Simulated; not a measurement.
# Si3N4 (P6_3/m): Ti_Si, q = 0

One charge state (0) of a substitutional impurity in Si3N4 (P6_3/m), run in a cell of 126 host atoms with 1 Si taken out and 1 Ti put in.

Method: plane-wave PAW DFT, PBEsol; relaxation and single points of a defect supercell.

### Step 1. Set-up

The cell holds 126 atoms: 53 Si, 72 N and 1 Ti. Cell: a = 13.206 Å, b = 13.206 Å, c = 8.731 Å, α = 90.0°, β = 90.0°, γ = 120.0°. It derives from Si3N4 (space group P6_3/m). Nearest the centre at fractional (0.353, 0.473, 0.583): Ti44 at 0.00 Å, N62 at 1.73 Å, N113 at 1.74 Å, N71 at 1.74 Å, N67 at 1.74 Å, Si86 at 2.91 Å, Si2 at 2.91 Å, Si56 at 3.00 Å.

The host's dielectric constants go in as inputs: (4.29, 4.29, 4.37) for the electrons alone, (8.29, 8.29, 8.25) with the ions, from a response run on this crystal (DFPT, PBEsol) at that run's own cell.

The cell's shortest repeat is 8.7 Å.

### Step 2. Relaxing the atoms, PBEsol

Each atom starts 0.05 Å or so off its site in a random direction: a symmetric start keeps its symmetry, and would miss off-centre moves and Jahn–Teller distortions. Forces are taken at one point at (¼, ¼, ¼).

File q0.relax/input.yaml:

```yaml
crystal:
  lattice:
    - [11.43668588, 6.60297367, 0.0]
    - [-11.43668588, 6.60297367, 0.0]
    - [0.0, 0.0, 8.73076733]
  atoms:
    - { symbol: Si, position: [0.01950046, 0.80655545, 0.25] }
    - { symbol: Si, position: [0.3528338, 0.47322211, 0.25] }
    - { symbol: Si, position: [0.68616713, 0.13988878, 0.25] }
    - { symbol: Si, position: [0.21294502, 0.01950046, 0.08333333] }
    - { symbol: Si, position: [0.54627835, 0.68616713, 0.08333333] }
    - { symbol: Si, position: [0.87961168, 0.3528338, 0.08333333] }
    - { symbol: Si, position: [0.13988878, 0.45372165, 0.08333333] }
    - { symbol: Si, position: [0.47322211, 0.12038832, 0.08333333] }
    - { symbol: Si, position: [0.80655545, 0.78705498, 0.08333333] }
    - { symbol: Si, position: [0.19344455, 0.21294502, 0.25] }
    - { symbol: Si, position: [0.52677789, 0.87961168, 0.25] }
    - { symbol: Si, position: [0.86011122, 0.54627835, 0.25] }
    - { symbol: Si, position: [0.12038832, 0.6471662, 0.25] }
    - { symbol: Si, position: [0.45372165, 0.31383287, 0.25] }
    - { symbol: Si, position: [0.78705498, 0.98049954, 0.25] }
    - { symbol: Si, position: [0.31383287, 0.86011122, 0.08333333] }
    - { symbol: Si, position: [0.6471662, 0.52677789, 0.08333333] }
    - { symbol: Si, position: [0.98049954, 0.19344455, 0.08333333] }
    - { symbol: "N", position: [0.0, 0.66666667, 0.25] }
    - { symbol: "N", position: [0.33333333, 0.33333333, 0.25] }
    - { symbol: "N", position: [0.66666667, 0.0, 0.25] }
    - { symbol: "N", position: [0.0, 0.33333333, 0.08333333] }
    - { symbol: "N", position: [0.33333333, 0.0, 0.08333333] }
    - { symbol: "N", position: [0.66666667, 0.66666667, 0.08333333] }
    - { symbol: "N", position: [0.21345843, 0.45653274, 0.25] }
    - { symbol: "N", position: [0.54679176, 0.12319941, 0.25] }
    - { symbol: "N", position: [0.8801251, 0.78986608, 0.25] }
    - { symbol: "N", position: [0.09025902, 0.8801251, 0.08333333] }
    - { symbol: "N", position: [0.42359235, 0.54679176, 0.08333333] }
    - { symbol: "N", position: [0.75692569, 0.21345843, 0.08333333] }
    - { symbol: "N", position: [0.12319941, 0.57640765, 0.08333333] }
    - { symbol: "N", position: [0.45653274, 0.24307431, 0.08333333] }
    - { symbol: "N", position: [0.78986608, 0.90974098, 0.08333333] }
    - { symbol: "N", position: [0.21013392, 0.09025902, 0.25] }
    - { symbol: "N", position: [0.54346726, 0.75692569, 0.25] }
    - { symbol: "N", position: [0.87680059, 0.42359235, 0.25] }
    - { symbol: "N", position: [0.1198749, 0.21013392, 0.08333333] }
    - { symbol: "N", position: [0.45320824, 0.87680059, 0.08333333] }
    - { symbol: "N", position: [0.78654157, 0.54346726, 0.08333333] }
    - { symbol: "N", position: [0.24307431, 0.78654157, 0.25] }
    - { symbol: "N", position: [0.57640765, 0.45320824, 0.25] }
    - { symbol: "N", position: [0.90974098, 0.1198749, 0.25] }
    - { symbol: Si, position: [0.01950046, 0.80655545, 0.58333333] }
    - { symbol: Ti, position: [0.3528338, 0.47322211, 0.58333333] }
    - { symbol: Si, position: [0.68616713, 0.13988878, 0.58333333] }
    - { symbol: Si, position: [0.21294502, 0.01950046, 0.41666667] }
    - { symbol: Si, position: [0.54627835, 0.68616713, 0.41666667] }
    - { symbol: Si, position: [0.87961168, 0.3528338, 0.41666667] }
    - { symbol: Si, position: [0.13988878, 0.45372165, 0.41666667] }
    - { symbol: Si, position: [0.47322211, 0.12038832, 0.41666667] }
    - { symbol: Si, position: [0.80655545, 0.78705498, 0.41666667] }
    - { symbol: Si, position: [0.19344455, 0.21294502, 0.58333333] }
    - { symbol: Si, position: [0.52677789, 0.87961168, 0.58333333] }
    - { symbol: Si, position: [0.86011122, 0.54627835, 0.58333333] }
    - { symbol: Si, position: [0.12038832, 0.6471662, 0.58333333] }
    - { symbol: Si, position: [0.45372165, 0.31383287, 0.58333333] }
    - { symbol: Si, position: [0.78705498, 0.98049954, 0.58333333] }
    - { symbol: Si, position: [0.31383287, 0.86011122, 0.41666667] }
    - { symbol: Si, position: [0.6471662, 0.52677789, 0.41666667] }
    - { symbol: Si, position: [0.98049954, 0.19344455, 0.41666667] }
    - { symbol: "N", position: [0.0, 0.66666667, 0.58333333] }
    - { symbol: "N", position: [0.33333333, 0.33333333, 0.58333333] }
    - { symbol: "N", position: [0.66666667, 0.0, 0.58333333] }
    - { symbol: "N", position: [0.0, 0.33333333, 0.41666667] }
    - { symbol: "N", position: [0.33333333, 0.0, 0.41666667] }
    - { symbol: "N", position: [0.66666667, 0.66666667, 0.41666667] }
    - { symbol: "N", position: [0.21345843, 0.45653274, 0.58333333] }
    - { symbol: "N", position: [0.54679176, 0.12319941, 0.58333333] }
    - { symbol: "N", position: [0.8801251, 0.78986608, 0.58333333] }
    - { symbol: "N", position: [0.09025902, 0.8801251, 0.41666667] }
    - { symbol: "N", position: [0.42359235, 0.54679176, 0.41666667] }
    - { symbol: "N", position: [0.75692569, 0.21345843, 0.41666667] }
    - { symbol: "N", position: [0.12319941, 0.57640765, 0.41666667] }
    - { symbol: "N", position: [0.45653274, 0.24307431, 0.41666667] }
    - { symbol: "N", position: [0.78986608, 0.90974098, 0.41666667] }
    - { symbol: "N", position: [0.21013392, 0.09025902, 0.58333333] }
    - { symbol: "N", position: [0.54346726, 0.75692569, 0.58333333] }
    - { symbol: "N", position: [0.87680059, 0.42359235, 0.58333333] }
    - { symbol: "N", position: [0.1198749, 0.21013392, 0.41666667] }
    - { symbol: "N", position: [0.45320824, 0.87680059, 0.41666667] }
    - { symbol: "N", position: [0.78654157, 0.54346726, 0.41666667] }
    - { symbol: "N", position: [0.24307431, 0.78654157, 0.58333333] }
    - { symbol: "N", position: [0.57640765, 0.45320824, 0.58333333] }
    - { symbol: "N", position: [0.90974098, 0.1198749, 0.58333333] }
    - { symbol: Si, position: [0.01950046, 0.80655545, 0.91666667] }
    - { symbol: Si, position: [0.3528338, 0.47322211, 0.91666667] }
    - { symbol: Si, position: [0.68616713, 0.13988878, 0.91666667] }
    - { symbol: Si, position: [0.21294502, 0.01950046, 0.75] }
    - { symbol: Si, position: [0.54627835, 0.68616713, 0.75] }
    - { symbol: Si, position: [0.87961168, 0.3528338, 0.75] }
    - { symbol: Si, position: [0.13988878, 0.45372165, 0.75] }
    - { symbol: Si, position: [0.47322211, 0.12038832, 0.75] }
    - { symbol: Si, position: [0.80655545, 0.78705498, 0.75] }
    - { symbol: Si, position: [0.19344455, 0.21294502, 0.91666667] }
    - { symbol: Si, position: [0.52677789, 0.87961168, 0.91666667] }
    - { symbol: Si, position: [0.86011122, 0.54627835, 0.91666667] }
    - { symbol: Si, position: [0.12038832, 0.6471662, 0.91666667] }
    - { symbol: Si, position: [0.45372165, 0.31383287, 0.91666667] }
    - { symbol: Si, position: [0.78705498, 0.98049954, 0.91666667] }
    - { symbol: Si, position: [0.31383287, 0.86011122, 0.75] }
    - { symbol: Si, position: [0.6471662, 0.52677789, 0.75] }
    - { symbol: Si, position: [0.98049954, 0.19344455, 0.75] }
    - { symbol: "N", position: [0.0, 0.66666667, 0.91666667] }
    - { symbol: "N", position: [0.33333333, 0.33333333, 0.91666667] }
    - { symbol: "N", position: [0.66666667, 0.0, 0.91666667] }
    - { symbol: "N", position: [0.0, 0.33333333, 0.75] }
    - { symbol: "N", position: [0.33333333, 0.0, 0.75] }
    - { symbol: "N", position: [0.66666667, 0.66666667, 0.75] }
    - { symbol: "N", position: [0.21345843, 0.45653274, 0.91666667] }
    - { symbol: "N", position: [0.54679176, 0.12319941, 0.91666667] }
    - { symbol: "N", position: [0.8801251, 0.78986608, 0.91666667] }
    - { symbol: "N", position: [0.09025902, 0.8801251, 0.75] }
    - { symbol: "N", position: [0.42359235, 0.54679176, 0.75] }
    - { symbol: "N", position: [0.75692569, 0.21345843, 0.75] }
    - { symbol: "N", position: [0.12319941, 0.57640765, 0.75] }
    - { symbol: "N", position: [0.45653274, 0.24307431, 0.75] }
    - { symbol: "N", position: [0.78986608, 0.90974098, 0.75] }
    - { symbol: "N", position: [0.21013392, 0.09025902, 0.91666667] }
    - { symbol: "N", position: [0.54346726, 0.75692569, 0.91666667] }
    - { symbol: "N", position: [0.87680059, 0.42359235, 0.91666667] }
    - { symbol: "N", position: [0.1198749, 0.21013392, 0.75] }
    - { symbol: "N", position: [0.45320824, 0.87680059, 0.75] }
    - { symbol: "N", position: [0.78654157, 0.54346726, 0.75] }
    - { symbol: "N", position: [0.24307431, 0.78654157, 0.91666667] }
    - { symbol: "N", position: [0.57640765, 0.45320824, 0.91666667] }
    - { symbol: "N", position: [0.90974098, 0.1198749, 0.91666667] }
  host:
    repeats: [1, 1, 3]
    atoms:
      - { symbol: Si, position: [0.01950046, 0.80655545, 0.75] }
      - { symbol: Si, position: [0.3528338, 0.47322211, 0.75] }
      # ... 40 more atoms of the perfect host
basis:
  ecutwfc: 420
  xc_grid: 2
hamiltonian:
  xc: pbesol
  pseudopotentials: { kind: paw, paw: { folder: soft_1 }, xc_functional: pbe }
kpoints:
  mp_grid: { grid: [1, 1, 1], shift: [0.25, 0.25, 0.25] }
scf:
  occupations: { method: fixed }
  max_iter: 60
output:
  forces: true
  charged_corrections:
    epsilon: [4.29, 4.29, 4.37]
    static_epsilon: [8.29, 8.29, 8.25]
    defect_position: [0.352834, 0.473222, 0.583333]
relax:
  f_tol: 0.02
  max_steps: 80
  random_displacement: { amplitude: 0.05, seed: 1323 }
checkpoint:
  write: "../q0.relax.run"
  compress: false
  write_wavefunctions: true
  write_every: 100000
```

Started as:

```console
$ dft run input.yaml --threads 4 --pin off --max-ram 15073MiB --backend cpu --events-out ev --progress --plain --runs-dir out
```

Numbers of over 12 decimals in the logs are rounded to 6 here.

The program printed:

```text
[... repeated set-up lines and file paths are left out, and long positions are rounded to six places ...]
Engine: dft, aarch64-unknown-linux-gnu
Pseudopotentials: kind: paw
Pseudopotential: Si, paw, valence charge 4, recommended cutoff 420 eV (normal), soft_1/Si.paw
Pseudopotential: N, paw, valence charge 5, recommended cutoff 420 eV (normal), soft_1/N.paw
Pseudopotential: Ti, paw, valence charge 12, recommended cutoff 420 eV (normal), soft_1/Ti.paw
Functional definition: PBEsol
  exchange = pbesol_x
  correlation = pbesol_c
Crystal: 126 atoms, lattice volume = 1318.628 Å³
Basis set: ecut = 420 eV, 25805 PW (Γ), exchange–correlation on 180×180×120 points (8 copies of the dense FFT grid, shifted against one another)
Bands: 418, of which v1, the nominal top of the filled ones, is band 292 counted from 1 (291 counted from 0)
Symmetry: 1 space group operations
k-points: 1
Non-local potential: Si, projectors of the file, l = 0: 2, l = 1: 2, l = 2: 1
Non-local potential: N, projectors of the file, l = 0: 2, l = 1: 2, l = 2: 1
Non-local potential: Ti, projectors of the file, l = 0: 3, l = 1: 2, l = 2: 3, l = 3: 1
PAW form: soft (Blöchl's): semilocal exchange-correlation on the pseudo side does not see the compensation charge
PAW frozen core: Si, regenerated for the run's functional, and the local potential with it (the file was generated under x = pbe(κ = 0.804, μ = 0.219515), c = pbe(β = 0.066725))
PAW frozen core: N, regenerated for the run's functional, and the local potential with it (the file was generated under x = pbe(κ = 0.804, μ = 0.219515), c = pbe(β = 0.066725))
PAW frozen core: Ti, regenerated for the run's functional, and the local potential with it (the file was generated under x = pbe(κ = 0.804, μ = 0.219515), c = pbe(β = 0.066725))
PAW one-centre angular grid: Si, 110 points (default); XC on 64 Gauss nodes
PAW one-centre angular grid: N, 110 points (default); XC on 64 Gauss nodes
PAW one-centre angular grid: Ti, 590 points (default); XC on 64 Gauss nodes
Initial density: superposition of atomic densities (chi_scale 0.1, normalization cell, long waves kept (reshape's long-wave potential 0.29 eV rms))
Initial wavefunctions: pseudopotential atomic-orbital guess
Functional: x = pbesol(κ = 0.804, μ = 0.123457), c = pbesol(β = 0.046)
SCF iter   1: F=—  HF=-62910.382500 eV  |F-HF|=—  |Δ(HF+E_count)|=         —  Δρ=1.48e-1  dr2=3.15e2  ethr=3.10e-3  ⟨swp⟩=6.0  Hψ=1645  notcnv=0  defer=124
preconditioner: auto → Resta (q_TF=auto, 2.382 Å⁻¹)  ε∞=3.6  [insulator: Δε(μ)=0.866 eV  Ē_g=15.116 eV  n_scr=282 (ndim 8)  ℏωp=24.5 eV  f_vac=0.010  ε∞_Penn≈3.6]
SCF iter   2: F=—  HF=-62815.085723 eV  |F-HF|=—  |Δ(HF+E_count)|=    9.53e1  Δρ=4.89e-2  dr2=2.00e1  ethr=3.10e-3  ⟨swp⟩=4.0  Hψ=945  notcnv=0  defer=123
SCF iter   3: F=—  HF=-62811.172705 eV  |F-HF|=—  |Δ(HF+E_count)|=    3.91e0  Δρ=2.41e-2  dr2=4.52e0  ethr=3.10e-3  ⟨swp⟩=2.0  Hψ=378  notcnv=0  defer=124
SCF iter   4: F=—  HF=-62811.030622 eV  |F-HF|=—  |Δ(HF+E_count)|=   1.42e-1  Δρ=1.28e-2  dr2=2.64e0  ethr=7.74e-4  ⟨swp⟩=5.0  Hψ=1038  notcnv=0  defer=124
SCF iter   5: F=—  HF=-62810.465036 eV  |F-HF|=—  |Δ(HF+E_count)|=   5.66e-1  Δρ=2.07e-3  dr2=7.07e-2  ethr=4.52e-4  ⟨swp⟩=5.0  Hψ=1032  notcnv=0  defer=124
SCF iter   6: F=—  HF=-62810.500341 eV  |F-HF|=—  |Δ(HF+E_count)|=   3.53e-2  Δρ=1.27e-3  dr2=2.63e-2  ethr=1.21e-5  ⟨swp⟩=4.0  Hψ=593  notcnv=0  defer=124
SCF iter   7: F=—  HF=-62810.501863 eV  |F-HF|=—  |Δ(HF+E_count)|=   1.52e-3  Δρ=3.70e-4  dr2=2.48e-3  ethr=4.51e-6  ⟨swp⟩=3.0  Hψ=590  notcnv=0  defer=124
SCF iter   8: F=—  HF=-62810.502642 eV  |F-HF|=—  |Δ(HF+E_count)|=   7.79e-4  Δρ=1.90e-4  dr2=5.81e-4  ethr=4.24e-7  ⟨swp⟩=2.0  Hψ=711  notcnv=0  defer=124
SCF iter   9: F=—  HF=-62810.502933 eV  |F-HF|=—  |Δ(HF+E_count)|=   2.90e-4  Δρ=5.36e-5  dr2=5.37e-5  ethr=9.95e-8  ⟨swp⟩=2.0  Hψ=517  notcnv=0  defer=124
SCF iter  10: F=—  HF=-62810.502995 eV  |F-HF|=—  |Δ(HF+E_count)|=   6.21e-5  Δρ=2.82e-5  dr2=1.16e-5  ethr=1.71e-9  ⟨swp⟩=4.0  Hψ=1294  notcnv=0
SCF iter  11: F=-62810.502999 eV  HF=-62810.502999 eV  |F-HF|=2.62e-8  |Δ(HF+E_count)|=   4.48e-6  Δρ=7.02e-6  dr2=6.52e-7  ethr=1.71e-9  ⟨swp⟩=4.0  Hψ=1222  notcnv=0
SCF 1 converged in 11 iterations: F = -62810.502999 eV  dr2 = 6.52e-7
  greatest PAW one-centre occupation: 0.999 electrons in one spin orbital (limit 2), on the Ti atom at site 43 (counted from 0), in its partial waves of l = 0
relax step   1: F+E_penalty+E_count = -62810.50299919 eV  Δ(F+E_penalty+E_count) = +0.000e0 eV  max|allowed force component| = 4.649e0 eV/Å  Δτ_max = 0.0000 Å  (11 SCF iters, dr2 threshold 1.00e-5 eV, accepted)
[... the SCF cycles and remarks between the steps are left out from here to the last step ...]
relax step   2: F+E_penalty+E_count = -62814.43299030 eV  Δ(F+E_penalty+E_count) = -3.930e0 eV  max|allowed force component| = 2.272e0 eV/Å  Δτ_max = 0.0742 Å  (6 SCF iters, dr2 threshold 1.00e-4 eV, accepted)
relax step   3: F+E_penalty+E_count = -62816.44060646 eV  Δ(F+E_penalty+E_count) = -2.008e0 eV  max|allowed force component| = 2.322e-1 eV/Å  Δτ_max = 0.0689 Å  (6 SCF iters, dr2 threshold 1.00e-4 eV, accepted)
relax step   4: F+E_penalty+E_count = -62816.46601342 eV  Δ(F+E_penalty+E_count) = -2.541e-2 eV  max|allowed force component| = 9.694e-2 eV/Å  Δτ_max = 0.0179 Å  (6 SCF iters, dr2 threshold 3.37e-6 eV, accepted)
relax step   5: F+E_penalty+E_count = -62816.46803455 eV  Δ(F+E_penalty+E_count) = -2.021e-3 eV  max|allowed force component| = 1.554e-2 eV/Å  Δτ_max = 0.0062 Å  (5 SCF iters, dr2 threshold 5.87e-7 eV, accepted)
iter 1 solved again at ethr=7.85e-11 eV; its pass at ethr=3.10e-3 eV (dr2=4.58e-7 eV) is discarded
SCF iter   1: F=—  HF=-62816.468287 eV  |F-HF|=—  |Δ(HF+E_count)|=         —  Δρ=5.57e-6  dr2=4.58e-7  ethr=7.85e-11  ⟨swp⟩=1.0  Hψ=932  notcnv=0  defer=121
SCF iter   2: F=—  HF=-62816.468035 eV  |F-HF|=—  |Δ(HF+E_count)|=   2.53e-4  Δρ=2.32e-6  dr2=1.04e-7  ethr=7.84e-11  ⟨swp⟩=2.0  Hψ=589  notcnv=0  defer=121
SCF iter   3: F=-62816.468035 eV  HF=-62816.468035 eV  |F-HF|=1.69e-8  |Δ(HF+E_count)|=   2.52e-8  Δρ=1.47e-6  dr2=4.68e-8  ethr=1.71e-11  ⟨swp⟩=3.0  Hψ=1006  notcnv=0
SCF 6 converged in 3 iterations: F = -62816.468035 eV  dr2 = 4.68e-8
relax step   6: F+E_penalty+E_count = -62816.46803475 eV  Δ(F+E_penalty+E_count) = -2.068e-7 eV  max|allowed force component| = 1.556e-2 eV/Å  Δτ_max = 0.0000 Å  (3 SCF iters, accepted)
NSCF: frozen V_eff on 1 k-points
the band table was solved once a step of the walk had ended and its energy, with any forces and stress, was formed, with the checks that follow a solve (2184 applications of the Hamiltonian). They found nothing against the state; [...]
SCF converged after 3 iterations
Free energy (F): -62816.468035 eV
Harris-Foulkes:  -62816.468035 eV  (|F-HF|=1.69e-8)
Internal energy: -62816.468035 eV  (E = F + TS)
E sigma→0 (E₀):  -62816.468035 eV
Fermi energy:    7.949403 eV
--- Per-component energies (eV) ---
  E_band       = 292.836763
  E_kinetic    = 12197.487081
  E_local      = -19698.706682  (includes V_loc(G=0)·N_el)
  E_nonlocal   = 3714.028593
  E_hartree    = 7041.749638
  E_xc         = -7436.126464
  E_vxc        = -8232.359731  (∫ρ·V_xc dr)
  E_paw        = -36315.414520  (= ΣΔE_a)
  E_vpaw       = -1771.177633  (= ΣTr[D̂ρ^β])
  E_aug_tail   = 0.064520  (compensation charges beyond the density's cutoff)
  E_ewald      = -22323.385418
  E_core_change = 3.835216  (= ΣΔE_core)
  E_smearing   = -0.000000  (= −TS)
  E_closure    = -0.000000  (closes the sum)
  Σ components = -62816.468035   (vs F -62816.468035, Δ=0.00e0)
--- Forces (eV/Å), atoms counted from 1 ---
  atom   1  Si    -0.00228980     0.00703862    -0.00140789
  atom   2  Si     0.00293664     0.00143856     0.00940697
  [... 41 atoms left out ...]
  atom  44  Ti    -0.00074789    -0.00315171    -0.00215550
  [... 2 atoms left out ...]
  atom  47  Si    -0.00335143    -0.00694178     0.00060657
  [... 4 atoms left out ...]
  atom  52  Si     0.00052651    -0.00321060     0.00064625
  [... 3 atoms left out ...]
  atom  56  Si     0.01156373    -0.00782660     0.00210275
  [... 5 atoms left out ...]
  atom  62  N     -0.01556488     0.00602836    -0.00025328
  [... 4 atoms left out ...]
  atom  67  N     -0.01349371    -0.00881831     0.00013888
  [... 3 atoms left out ...]
  atom  71  N      0.00900512     0.00214710     0.00086340
  [... 14 atoms left out ...]
  atom  86  Si     0.00308619     0.00209231    -0.00990260
  [... 26 atoms left out ...]
  atom 113  N      0.00905661     0.00518904     0.00522470
  [... 13 atoms left out ...]
  max |Σ_I F_I| component: 6.97e-5 eV/Å
--- Band table (eV) ---
  k-point 0: bands = ["-47.8662", "-24.4297", "-24.4040", "-24.2748", [... 410 left out ...] "17.1328", "17.1725", "17.2024", "17.2237"]
--- Relaxed structure (6 steps of the walk, 6 accepted, 0 SCFs on fresh bases) ---
  F+E_penalty+E_count = -62816.46803475 eV   max|allowed force component| = 1.556e-2 eV/Å
  atoms:
    - { symbol: Si, position: [0.019180, 0.805508, 0.249815] }
    - { symbol: Si, position: [0.352482, 0.473435, 0.246979] }
    [... 41 atoms left out ...]
    - { symbol: Ti, position: [0.359082, 0.475602, 0.583725] }
    [... 2 atoms left out ...]
    - { symbol: Si, position: [0.550896, 0.690599, 0.413807] }
    [... 4 atoms left out ...]
    - { symbol: Si, position: [0.189843, 0.206814, 0.583780] }
    [... 3 atoms left out ...]
    - { symbol: Si, position: [0.454217, 0.310708, 0.583772] }
    [... 5 atoms left out ...]
    - { symbol: N, position: [0.330360, 0.321418, 0.583807] }
    [... 4 atoms left out ...]
    - { symbol: N, position: [0.207558, 0.455554, 0.583776] }
    [... 3 atoms left out ...]
    - { symbol: N, position: [0.430545, 0.552695, 0.401913] }
    [... 14 atoms left out ...]
    - { symbol: Si, position: [0.352473, 0.473434, 0.920516] }
    [... 26 atoms left out ...]
    - { symbol: N, position: [0.430479, 0.552701, 0.765545] }
    [... 13 atoms left out ...]
```

The job ended after 3.3 min (4 threads of Arm Neoverse V1, shared host; peak memory 3.1 GiB).

Step by step:

```csv
step,energy less that of the first step (eV),largest force component (eV/Å)
1,0.0000,4.6488
2,-3.9300,2.2722
3,-5.9376,0.2322
4,-5.9630,0.0969
5,-5.9650,0.0155
6,-5.9650,0.0156
```

The atoms that moved most (Å, from the sites as typed, ahead of the random displacement, the mean shift of all atoms taken out):

```
atom      dx      dy      dz  length
 N71   0.010   0.089  -0.133   0.160
N113   0.009   0.088   0.132   0.159
 N62   0.100  -0.095   0.000   0.138
 N76   0.014  -0.073   0.000   0.074
Ti44   0.042   0.061   0.000   0.074
 N67  -0.058  -0.042   0.000   0.072
Si47   0.000   0.064  -0.029   0.070
Si89   0.000   0.063   0.028   0.069
```

The largest force component ends at 0.0156 eV/Å, within the tolerance of 0.02 eV/Å. The energy fell by 5.97 eV, counted from the randomly displaced start.

Neighbours of Ti44 at the end:

```csv
atom,distance (Å)
N113,1.867
N71,1.867
N62,1.875
N67,1.883
Si2,2.941
Si86,2.941
N83,2.970
Si56,3.009
```

(Continued in part 2 of 2.)

[Logs are printed without paths, hosts, clocks, repeated set-up lines and the standing remarks that a program may print on its own settings, such as how far it seeks lower states.]

[Hosts, paths, dates, database ids (printed as entryN), source tags and the programs' standing remarks are cut or masked in the printed files.]

[A defect's name tells the site on which it was built; relaxed atoms can leave that site.]

[For some hosts the program warned that the k-mesh of the response run may be too coarse for force constants and the static dielectric constant; such warnings are not shown here.]
